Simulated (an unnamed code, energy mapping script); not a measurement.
## Spin model of MnHO2 monolayer from collinear orders

Wanted: the magnetic order of MnHO2 monolayer, its couplings and an estimate of its ordering temperature, by r²SCAN.

Program: the unnamed code. Level of theory: r²SCAN; plane waves, collinear spin, no spin–orbit coupling. Results are calculated unless marked as measured.

In doubt: warnings of the run leave room for a lower electronic state (steps 2, 4), so energies may not be the lowest and differences between runs may mislead.

## (1) The starting structure

The cell holds 4 atoms: 1 Mn, 2 O and 1 H. Cell: a = 3.177 Å, b = 2.888 Å, c = 18.055 Å, α = 90.0°, β = 90.0°, γ = 117.0°. It derives from MnHO2. one layer cut from the bulk crystal, unrelaxed, 15 A of vacuum. Vacuum lies along c.

The cell comes from a database of computed structures, and need not be the one that the compound takes in experiment.

The meta-GGA has less self-interaction than a GGA and tends to give larger moments than a GGA does.

## (2) Parallel start in cell A (8 atoms)

The parallel order is the zero of energy for this cell and mesh.

File input.yaml:

```yaml
crystal:
  lattice:
    - [3.17684992, 5.8e-08, 0.0]
    - [-2.62564784, 5.145010082, 0.0]
    - [0.0, 0.0, 18.054585]
  atoms:
    - { symbol: Mn, position: [0.053683, 0.0134205, 0.531876], spin: 4.5 }
    - { symbol: Mn, position: [0.053683, 0.5134205, 0.531876], spin: 4.5 }
    - { symbol: O, position: [0.779624, 0.19490575, 0.472568] }
    - { symbol: O, position: [0.779624, 0.69490575, 0.472568] }
    - { symbol: O, position: [0.336483, 0.3341205, 0.584593] }
    - { symbol: O, position: [0.336483, 0.8341205, 0.584593] }
    - { symbol: H, position: [0.806098, 0.20152425, 0.415407] }
    - { symbol: H, position: [0.806098, 0.70152425, 0.415407] }
magnetization:
  spin_polarized: true
kpoints:
  mp_grid: { grid: [9, 5, 1] }
hamiltonian:
  xc: r2scan
scf:
  occupations: { method: fermi_dirac, width: 0.05 }
output:
  eigenvalues: true
```

Run with:

```console
$ dft run input.yaml --threads 4 --pin off --max-ram 8192MiB --backend cpu --events-out ev --progress --plain --runs-dir out
```

Numbers of over 12 decimals in the logs are rounded to 6 here.

Output:

```text
Engine: dft, aarch64-unknown-linux-gnu
Pseudopotentials: kind: paw
Pseudopotential: Mn, paw, valence charge 15, recommended cutoff 500 eV (meta_gga), Mn.paw
Pseudopotential: O, paw, valence charge 6, recommended cutoff 500 eV (meta_gga), O.paw
Pseudopotential: H, paw, valence charge 1, recommended cutoff 500 eV (meta_gga), H.paw
Functional definition: r2SCAN
  parameter k0 = 0.174
  parameter k1 = 0.065
  parameter a1 = 4.9479
  exchange = r2scan_x(k0 = k0, k1 = k1, a1 = a1)
  correlation = r2scan_c
Crystal: 8 atoms, lattice volume = 295.101 Å³
Basis set: ecut = 500 eV, 7511 PW (Γ), exchange–correlation on 96×180×540 points (64 copies of the dense FFT grid, shifted against one another)
Bands: 41, of which v1, the nominal top of the filled ones, is band 28 counted from 1 (27 counted from 0)
Symmetry: 2 space group operations
Space group: Cm (ITA 8), of the structure as read, at distance tolerance 6.7e-5 Å
Magnetic group: BNS 8.32 (UNI 39), of the structure as read, at distance tolerance 6.7e-5 Å
k-points: 23 of 45 (time reversal used)
Non-local potential: Mn, projectors of the file, l = 0: 3, l = 1: 2, l = 2: 3, l = 3: 1
Non-local potential: O, projectors of the file, l = 0: 2, l = 1: 2, l = 2: 1
Non-local potential: H, projectors of the file, l = 0: 2, l = 1: 1
PAW form: soft (Blöchl's): semilocal exchange-correlation on the pseudo side does not see the compensation charge
PAW frozen core: Mn, regenerated for the run's functional (the file was generated under x = pbe(κ = 0.804, μ = 0.219515), c = pbe(β = 0.066725))
PAW frozen core: O, regenerated for the run's functional (the file was generated under x = pbe(κ = 0.804, μ = 0.219515), c = pbe(β = 0.066725))
PAW one-centre angular grid: Mn, 590 points (default); XC on 160 Gauss nodes
PAW one-centre angular grid: O, 302 points (default); XC on 160 Gauss nodes
PAW one-centre angular grid: H, 302 points (default); XC on 160 Gauss nodes
Initial density: superposition of atomic densities (neutral atoms: chi_scale 0, normalization atom)
Starting moments: Σ|m| = 9 μB on 2 of 8 sites
Initial wavefunctions: pseudopotential atomic-orbital guess
Functional: x = r2scan, c = r2scan; τ floored in thin density (d = 2e-4 eV/Å³)
SCF iter   1: F=—  HF=-10121.281085 eV  |F-HF|=—  |Δ(HF+E_count)|=         —  Δρ=5.16e-2 (↑5.16e-2 ↓4.20e-2)  dr2=2.76e1  dr2_τ=4.65e-1  dr2_m=7.13e-1  M=8.000 μB ∫|m|=8.251 μB  β_m=1.00  ethr=3.10e-3  ⟨swp⟩=8.1  Hψ=8760  notcnv=0  defer=15
Mixer restart at iter 1: flushing history
preconditioner: auto → Resta (q_TF=auto, 2.068 Å⁻¹)  ε∞=1.8  [insulator: Δε(μ)=0.623 eV  Ē_g=14.907 eV  σ=0.050 eV  W_gap=0.99  n_scr=34 (ndim 8)  ℏωp=13.7 eV  f_vac=0.686  D(μ)=0.01/eV (n_scr^D=0)  ε∞_Penn≈1.8  vacuum switching on, ρ_ref=1.6e-2 e/Å³]
spin=Collinear: Resta preconditioning applied to the charge; magnetization (m = ρ↑ − ρ↓) channel mixes plain (no charge-response kernel on spin).
SCF iter   2: F=—  HF=-10114.384127 eV  |F-HF|=—  |Δ(HF+E_count)|=    6.90e0  Δρ=1.82e-2 (↑1.82e-2 ↓1.50e-2)  dr2=2.69e0  dr2_τ=1.26e-1  dr2_m=7.73e-2  M=8.000 μB ∫|m|=8.343 μB  β_m=1.00  ethr=3.10e-3  ⟨swp⟩=3.9  Hψ=4832  notcnv=0  defer=184  κ⁻¹=1.0e0(r=1)
SCF iter   3: F=—  HF=-10114.536728 eV  |F-HF|=—  |Δ(HF+E_count)|=   1.53e-1  Δρ=1.14e-2 (↑1.04e-2 ↓1.14e-2)  dr2=7.51e-1  dr2_τ=1.80e-2  dr2_m=5.28e-3  M=8.000 μB ∫|m|=8.342 μB  β_m=1.00  ethr=3.10e-3  ⟨swp⟩=3.2  Hψ=3602  notcnv=0  defer=173  κ⁻¹=4.1e-2(r=2)
SCF iter   4: F=—  HF=-10114.888322 eV  |F-HF|=—  |Δ(HF+E_count)|=   3.52e-1  Δρ=6.42e-3 (↑6.14e-3 ↓6.42e-3)  dr2=1.93e-1  dr2_τ=4.96e-3  dr2_m=3.33e-3  M=8.000 μB ∫|m|=8.303 μB  β_m=1.00  ethr=1.34e-3  ⟨swp⟩=3.6  Hψ=3085  notcnv=0  defer=173  κ⁻¹=4.5e-3(r=3)
SCF iter   5: F=—  HF=-10115.081896 eV  |F-HF|=—  |Δ(HF+E_count)|=         —  Δρ=2.37e-3 (↑1.94e-3 ↓2.37e-3)  dr2=2.78e-2  dr2_τ=7.47e-4  dr2_m=1.28e-3  M=8.000 μB ∫|m|=8.240 μB  β_m=1.00  ethr=3.45e-4  ⟨swp⟩=4.1  Hψ=3662  notcnv=0  defer=173  κ⁻¹=4.5e-3(r=3)
SCF iter   6: F=—  HF=-10115.104374 eV  |F-HF|=—  |Δ(HF+E_count)|=   2.25e-2  Δρ=8.85e-4 (↑8.27e-4 ↓8.85e-4)  dr2=5.72e-3  dr2_τ=1.25e-4  dr2_m=1.80e-4  M=8.000 μB ∫|m|=8.222 μB  β_m=1.00  ethr=4.97e-5  ⟨swp⟩=2.8  Hψ=2865  notcnv=0  defer=172  κ⁻¹=2.6e-4(r=4)
SCF iter   7: F=—  HF=-10115.117500 eV  |F-HF|=—  |Δ(HF+E_count)|=   1.31e-2  Δρ=4.22e-4 (↑4.08e-4 ↓4.22e-4)  dr2=1.56e-3  dr2_τ=2.73e-5  dr2_m=1.72e-5  M=8.000 μB ∫|m|=8.213 μB  β_m=1.00  ethr=1.02e-5  ⟨swp⟩=2.7  Hψ=3366  notcnv=0  defer=175  κ⁻¹=3.0e-5(r=5)
SCF iter   8: F=—  HF=-10115.121052 eV  |F-HF|=—  |Δ(HF+E_count)|=   3.55e-3  Δρ=2.83e-4 (↑2.83e-4 ↓2.50e-4)  dr2=4.04e-4  dr2_τ=1.01e-5  dr2_m=1.07e-5  M=8.000 μB ∫|m|=8.207 μB  β_m=1.00  ethr=2.79e-6  ⟨swp⟩=2.2  Hψ=3344  notcnv=0  defer=175  κ⁻¹=8.5e-6(r=6)
SCF iter   9: F=—  HF=-10115.122369 eV  |F-HF|=—  |Δ(HF+E_count)|=   1.32e-3  Δρ=8.26e-5 (↑8.26e-5 ↓7.73e-5)  dr2=2.25e-5  dr2_τ=9.95e-7  dr2_m=5.98e-6  M=8.000 μB ∫|m|=8.202 μB  β_m=1.00  ethr=7.21e-7  ⟨swp⟩=2.0  Hψ=3593  notcnv=0  defer=175  κ⁻¹=5.5e-7(r=7)
SCF iter  10: F=—  HF=-10115.122459 eV  |F-HF|=—  |Δ(HF+E_count)|=   9.09e-5  Δρ=4.50e-5 (↑4.50e-5 ↓3.10e-5)  dr2=9.54e-6  dr2_τ=2.19e-7  dr2_m=4.99e-7  M=8.000 μB ∫|m|=8.200 μB  β_m=1.00  ethr=4.01e-8  ⟨swp⟩=2.2  Hψ=3149  notcnv=0  defer=175  κ⁻¹=1.9e-7(r=8)
SCF iter  11: F=—  HF=-10115.122490 eV  |F-HF|=—  |Δ(HF+E_count)|=   3.04e-5  Δρ=1.85e-5 (↑1.85e-5 ↓1.64e-5)  dr2=1.49e-6  dr2_τ=4.03e-8  dr2_m=6.26e-8  M=8.000 μB ∫|m|=8.200 μB  β_m=1.00  ethr=1.70e-8  ⟨swp⟩=2.0  Hψ=3108  notcnv=0  defer=175  κ⁻¹=6.1e-7(r=8)
SCF iter  12: F=—  HF=-10115.122502 eV  |F-HF|=—  |Δ(HF+E_count)|=   1.21e-5  Δρ=4.54e-6 (↑4.54e-6 ↓4.45e-6)  dr2=1.13e-7  dr2_τ=3.02e-9  dr2_m=5.67e-9  M=8.000 μB ∫|m|=8.199 μB  β_m=1.00  ethr=2.66e-9  ⟨swp⟩=2.0  Hψ=3181  notcnv=0  defer=175  κ⁻¹=3.5e-7(r=8)
SCF iter  13: F=—  HF=-10115.122503 eV  |F-HF|=—  |Δ(HF+E_count)|=   1.18e-6  Δρ=2.58e-6 (↑2.34e-6 ↓2.58e-6)  dr2=3.03e-8  dr2_τ=1.00e-9  dr2_m=1.67e-9  M=8.000 μB ∫|m|=8.199 μB  β_m=1.00  ethr=1.79e-10  ⟨swp⟩=14.6  Hψ=10372  notcnv=0  κ⁻¹=2.7e-6(r=8)
SCF iter  14: F=-10115.122503 eV  HF=-10115.122503 eV  |F-HF|=7.35e-8  |Δ(HF+E_count)|=   1.87e-7  Δρ=1.66e-6 (↑1.48e-6 ↓1.66e-6)  dr2=1.07e-8  dr2_τ=3.88e-10  dr2_m=1.28e-9  M=8.000 μB ∫|m|=8.199 μB  ethr=5.42e-11  ⟨swp⟩=5.5  Hψ=6128  notcnv=0
SCF 1 converged in 14 iterations: F = -10115.122503 eV  dr2 = 1.07e-8
  greatest PAW one-centre occupation: 1.003 electrons in one spin orbital (limit 2), on the Mn atom at site 1 (counted from 0), in its partial waves of l = 1
WARN: an SCF from antiferromagnetic starting moments (-4.50, 4.50, 0.00, 0.00, 0.00, 0.00, 0.00, 0.00 Bohr magnetons, atom by atom) was not made, by what the run has read of turns of its moments that order reads lower: the deck asks for what bars it, or types moments that do (magnetization.spin_polarized, in the input reference, names some of the keys), or the run goes by scf.lower_state_search: light, the default, which as a rule tries one only behind a close that has lost an order of both signs, or on which an open d or half-filled 4f shell of a PAW file has lost a moment that was set nearer to Hund's than to what is left; [rest of the remark cut]
this state was not tested for a lower state beside it, because the mixer in use, unlike msr1, does not test its closes by its own steps (another_mixer; see scf.mixing.algorithm and scf.lower_state_search)
SCF converged after 14 iterations
Magnetization: 8.0000 μB (32.0000 up, 24.0000 down)
Absolute magnetization: 8.2138 μB (∫|ρ↑−ρ↓|, with the PAW one-centre terms)
Spin contamination: 0.1030 ħ² per cell (⟨S²⟩ above its minimum at these occupations)
Per-site moments (μB) at R_I (Å): [(3.266341, 0.786090), (3.266341, 0.786090), (0.026794, 0.426828), (0.026794, 0.426828), (0.076165, 0.786090), (0.076165, 0.786090), (0.00621603, 0.426828), (0.00621603, 0.426828)]
Free energy (F): -10115.122503 eV
Harris-Foulkes:  -10115.122503 eV  (|F-HF|=7.35e-8)
Internal energy: -10115.121610 eV  (E = F + TS)
E sigma→0 (E₀):  -10115.122057 eV
Entropy (-TS):   -0.000893 eV (-0.112 meV/atom)
Fermi energy:    -0.684143 eV
--- Per-component energies (eV) ---
  E_band       = -1307.971438
  E_kinetic    = 1323.988314
  E_local      = -42000.674289  (includes V_loc(G=0)·N_el)
  E_nonlocal   = 688.566613
  E_hartree    = 20085.934885
  E_xc         = -525.374766
  E_vxc        = -764.172903  (∫ρ·V_xc dr)
  E_paw        = -3263.818805  (= ΣΔE_a)
  E_vpaw       = -778.937853  (= ΣTr[D̂ρ^β])
  E_aug_tail   = 0.003172  (compensation charges beyond the density's cutoff)
  E_vtau       = 51.392505  (kinetic-family band-sum trace: ∫τ·v_τ [+ j·A + Jᵃ·Aᵃ] dr)
  E_ewald      = 13576.947116
  E_core_change = -0.693850  (= ΣΔE_core)
  E_smearing   = -0.000893  (= −TS)
  E_closure    = -0.000000  (closes the sum)
  Σ components = -10115.122503   (vs F -10115.122503, Δ=0.00e0)
--- Band table (eV; the first three rows and the last of 46) ---
  k-point 0 ↑: bands = [... 24 lower, -4.1842, -4.0437, -4.0126, -3.9165, -2.9607, -2.5666, -1.3890, -0.8223, ... 9 higher]
  k-point 1 ↑: bands = [... 24 lower, -3.9516, -3.8634, -3.7414, -3.6964, -2.9668, -2.4852, -1.4037, -0.9170, ... 9 higher]
  k-point 2 ↑: bands = [... 24 lower, -3.8146, -3.7039, -3.4351, -3.4200, -2.7729, -2.4809, -1.3924, -1.2057, ... 9 higher]
  k-point 22 ↓: bands = [... 24 lower, 0.8883, 0.9078, 1.3370, 1.5138, 1.6838, 1.7038, 1.9388, 2.3175, ... 9 higher]
```

Wall time 54 s (4 threads of Arm Neoverse V1, shared host); peak memory 1.4 GiB; 3.5 min of CPU time.

Spin moment in the sphere by atom:

```
atom  spin moment in the sphere (μB)
 Mn1                            3.27
 Mn2                            3.27
  O3                            0.03
  O4                            0.03
  O5                            0.08
  O6                            0.08
  H7                            0.01
  H8                            0.01
```

The run ends ferromagnetic.

## (3) Run 2 (compensated +−; cell A, 8 atoms)

This order reverses 2 of the 2 neighbours at 2.89 Å, 2 of the 4 neighbours at 3.18 Å and 2 of the 4 neighbours at 5.17 Å, counted for an average magnetic atom.

input.yaml, as its differences from that of step 2:

```diff
@@ -7,3 +7,3 @@
     - { symbol: Mn, position: [0.053683, 0.0134205, 0.531876], spin: 4.5 }
-    - { symbol: Mn, position: [0.053683, 0.5134205, 0.531876], spin: 4.5 }
+    - { symbol: Mn, position: [0.053683, 0.5134205, 0.531876], spin: -4.5 }
     - { symbol: O, position: [0.779624, 0.19490575, 0.472568] }
```

Output:

```text
[...]
Crystal: 8 atoms, lattice volume = 295.101 Å³
Basis set: ecut = 500 eV, 7511 PW (Γ), exchange–correlation on 96×180×540 points (64 copies of the dense FFT grid, shifted against one another)
Bands: 41, of which v1, the nominal top of the filled ones, is band 28 counted from 1 (27 counted from 0)
Symmetry: 1 space group operations
[...]
k-points: 23 of 45 (time reversal used)
[...]
Starting moments: Σ|m| = 9 μB on 2 of 8 sites
Starting magnetic order: antiferromagnet; a translation exchanges its spin sublattices: spin-degenerate at every k-point
[...]
the translation (0, 0.5, 0) carries every atom to within crystal.symmetry.tolerance of an atom of its element with the starting moment reversed, but both spin channels are solved: the dense FFT box has an odd point count along it
SCF iter   1: F=—  HF=-10121.304420 eV  |F-HF|=—  |Δ(HF+E_count)|=         —  Δρ=4.74e-2 (↑4.74e-2 ↓4.74e-2)  dr2=2.78e1  dr2_τ=4.66e-1  dr2_m=7.65e-1  M=0.000 μB ∫|m|=8.187 μB  β_m=0.30  ethr=3.10e-3  ⟨swp⟩=6.8  Hψ=8391  notcnv=0  defer=119
[...]
SCF iter  15: F=-10115.192891 eV  HF=-10115.192891 eV  |F-HF|=4.81e-9  |Δ(HF+E_count)|=   4.28e-8  Δρ=1.74e-6 (↑1.74e-6 ↓1.74e-6)  dr2=1.63e-8  dr2_τ=2.61e-10  dr2_m=3.48e-9  M=0.000 μB ∫|m|=7.923 μB  ethr=2.88e-11  ⟨swp⟩=14.9  Hψ=10649  notcnv=0
SCF 1 converged in 15 iterations: F = -10115.192891 eV  dr2 = 1.63e-8
[...]
SCF converged after 15 iterations
Magnetization: 0.0000 μB (28.0000 up, 28.0000 down)
Absolute magnetization: 7.9380 μB (∫|ρ↑−ρ↓|, with the PAW one-centre terms)
[...]
Per-site moments (μB) at R_I (Å): [(3.204197, 0.786090), (-3.204197, 0.786090), (0.016361, 0.426828), (-0.016361, 0.426828), (-0.065396, 0.786090), (0.065396, 0.786090), (0.0014034, 0.426828), (-0.0014034, 0.426828)]
Free energy (F): -10115.192891 eV
[...]
Internal energy: -10115.192861 eV  (E = F + TS)
E sigma→0 (E₀):  -10115.192876 eV
Entropy (-TS):   -0.000031 eV (-0.004 meV/atom)
Fermi energy:    -0.837591 eV
[...]
--- Band table (eV; the first three rows and the last of 46) ---
  k-point 0 ↑: bands = [... 24 lower, -3.4203, -2.9992, -2.8817, -1.3024, -0.4696, 0.4964, 1.0770, 1.4270, ... 9 higher]
  k-point 1 ↑: bands = [... 24 lower, -3.3437, -2.9169, -2.7430, -1.2891, -0.2740, 0.3350, 1.0769, 1.5125, ... 9 higher]
  k-point 2 ↑: bands = [... 24 lower, -3.3105, -2.8022, -2.5188, -1.3240, -0.1037, 0.4377, 1.0469, 1.3789, ... 9 higher]
  k-point 22 ↓: bands = [... 24 lower, -3.5172, -2.9154, -2.6745, -1.7733, 0.2972, 1.2475, 1.5188, 1.6408, ... 9 higher]
```

It took 58 s on 4 threads; peak memory 1.4 GiB; 3.6 min of CPU time.

Spin moment in the sphere by atom:

```
atom  spin moment in the sphere (μB)
 Mn1                            3.20
 Mn2                           -3.20
  O3                            0.02
  O4                           -0.02
  O5                           -0.07
  O6                            0.07
  H7                            0.00
  H8                            0.00
```

The run ends antiferromagnetic, 35.41 meV a magnetic atom below the parallel order of its cell.

## (4) Parallel start in cell B (8 atoms)

The parallel order again, as the reference for this cell.

This run holds the same structure in another cell (a 3.177 → 6.354 Å, b 5.776 → 2.888 Å).

File input.yaml:

```yaml
crystal:
  lattice:
    - [6.35369984, 1.16e-07, 0.0]
    - [-1.31282392, 2.572505041, 0.0]
    - [0.0, 0.0, 18.054585]
  atoms:
    - { symbol: Mn, position: [0.0268415, 0.026841, 0.531876], spin: 4.5 }
    - { symbol: Mn, position: [0.5268415, 0.026841, 0.531876], spin: 4.5 }
    - { symbol: O, position: [0.389812, 0.3898115, 0.472568] }
    - { symbol: O, position: [0.889812, 0.3898115, 0.472568] }
    - { symbol: O, position: [0.1682415, 0.668241, 0.584593] }
    - { symbol: O, position: [0.6682415, 0.668241, 0.584593] }
    - { symbol: H, position: [0.403049, 0.4030485, 0.415407] }
    - { symbol: H, position: [0.903049, 0.4030485, 0.415407] }
magnetization:
  spin_polarized: true
kpoints:
  mp_grid: { grid: [5, 10, 1] }
hamiltonian:
  xc: r2scan
scf:
  occupations: { method: fermi_dirac, width: 0.05 }
output:
  eigenvalues: true
```

Output:

```text
[...]
Crystal: 8 atoms, lattice volume = 295.101 Å³
Basis set: ecut = 500 eV, 7531 PW (Γ), exchange–correlation on 192×96×540 points (64 copies of the dense FFT grid, shifted against one another)
Bands: 41, of which v1, the nominal top of the filled ones, is band 28 counted from 1 (27 counted from 0)
Symmetry: 4 space group operations
[...]
k-point 0 ↑: bands = [... 24 lower, -4.1831, -3.9154, -3.8538, -3.5101, -3.1501, -2.5655, -1.7792, -0.8212, ... 9 higher]
  k-point 1 ↑: bands = [... 24 lower, -3.9505, -3.8225, -3.6953, -3.4613, -3.0515, -2.4841, -1.7800, -0.9159, ... 9 higher]
  k-point 2 ↑: bands = [... 24 lower, -3.8134, -3.7978, -3.4217, -3.4189, -2.9194, -2.4798, -1.7593, -1.2046, ... 9 higher]
  k-point 17 ↓: bands = [... 24 lower, 0.8346, 0.9522, 1.2225, 1.2280, 1.6454, 1.7859, 1.8843, 2.4751, ... 9 higher]
[key lines of the parts left out:]
SCF converged after 14 iterations
Magnetization: 8.0000 μB (32.0000 up, 24.0000 down)
Free energy (F): -10115.122460 eV
Fermi energy:    -0.682372 eV
```

Elapsed: 53 s, on 4 threads; peak memory 1.3 GiB.

The run ends ferromagnetic. For each magnetic atom its energy differs from the parallel run of the first cell by 0.02 meV, an error that one common reference would have brought in.

## (5) Compensated +− start in cell B (8 atoms)

This order reverses 0 of the 2 neighbours at 2.89 Å, 4 of the 4 neighbours at 3.18 Å and 4 of the 4 neighbours at 5.17 Å, counted for an average magnetic atom.

input.yaml, as its differences from that of step 4:

```diff
@@ -7,3 +7,3 @@
     - { symbol: Mn, position: [0.0268415, 0.026841, 0.531876], spin: 4.5 }
-    - { symbol: Mn, position: [0.5268415, 0.026841, 0.531876], spin: 4.5 }
+    - { symbol: Mn, position: [0.5268415, 0.026841, 0.531876], spin: -4.5 }
     - { symbol: O, position: [0.389812, 0.3898115, 0.472568] }
```

Output:

```text
[...]
Crystal: 8 atoms, lattice volume = 295.101 Å³
Basis set: ecut = 500 eV, 7531 PW (Γ), exchange–correlation on 192×96×540 points (64 copies of the dense FFT grid, shifted against one another)
Bands: 41, of which v1, the nominal top of the filled ones, is band 28 counted from 1 (27 counted from 0)
Symmetry: 2 space group operations
[...]
k-point 0 ↑: bands = [... 24 lower, -3.6566, -3.5266, -2.5216, -1.3035, -0.4298, 0.8185, 0.9491, 1.6095, ... 9 higher]
  k-point 1 ↑: bands = [... 24 lower, -3.5776, -3.2895, -2.4703, -1.3851, -0.2347, 0.6200, 1.1048, 1.5005, ... 9 higher]
  k-point 2 ↑: bands = [... 24 lower, -3.4268, -3.1088, -2.4057, -1.5715, 0.0461, 0.4938, 1.2846, 1.4295, ... 9 higher]
  k-point 17 ↓: bands = [... 24 lower, -3.6407, -3.2861, -2.3217, -1.7465, 0.0335, 1.0689, 1.4281, 1.7046, ... 9 higher]
[key lines of the parts left out:]
SCF converged after 15 iterations
Magnetization: 0.0000 μB (28.0000 up, 28.0000 down)
Free energy (F): -10115.168222 eV
Fermi energy:    -0.851546 eV
```

Run time: 35 s. Hardware: 4 threads; peak memory 1.3 GiB.

The run ends antiferromagnetic, 23.10 meV a magnetic atom below the parallel order of its cell.

(Part 1 of 2 ends here.)

[Logs and program files are shortened in this print: banners, set-up blocks, solver, clock and traceback lines can be left out without a mark of their own.]

[Logs are printed without paths, hosts, clocks, repeated set-up lines and the standing remarks that a program may print on its own settings, such as how far it seeks lower states.]

[Hosts, paths, dates, database ids (printed as entryN), source tags and the programs' standing remarks are cut or masked in the printed files.]

[Where a cell is said to come from a database of computed structures, the database is the Materials Project.]
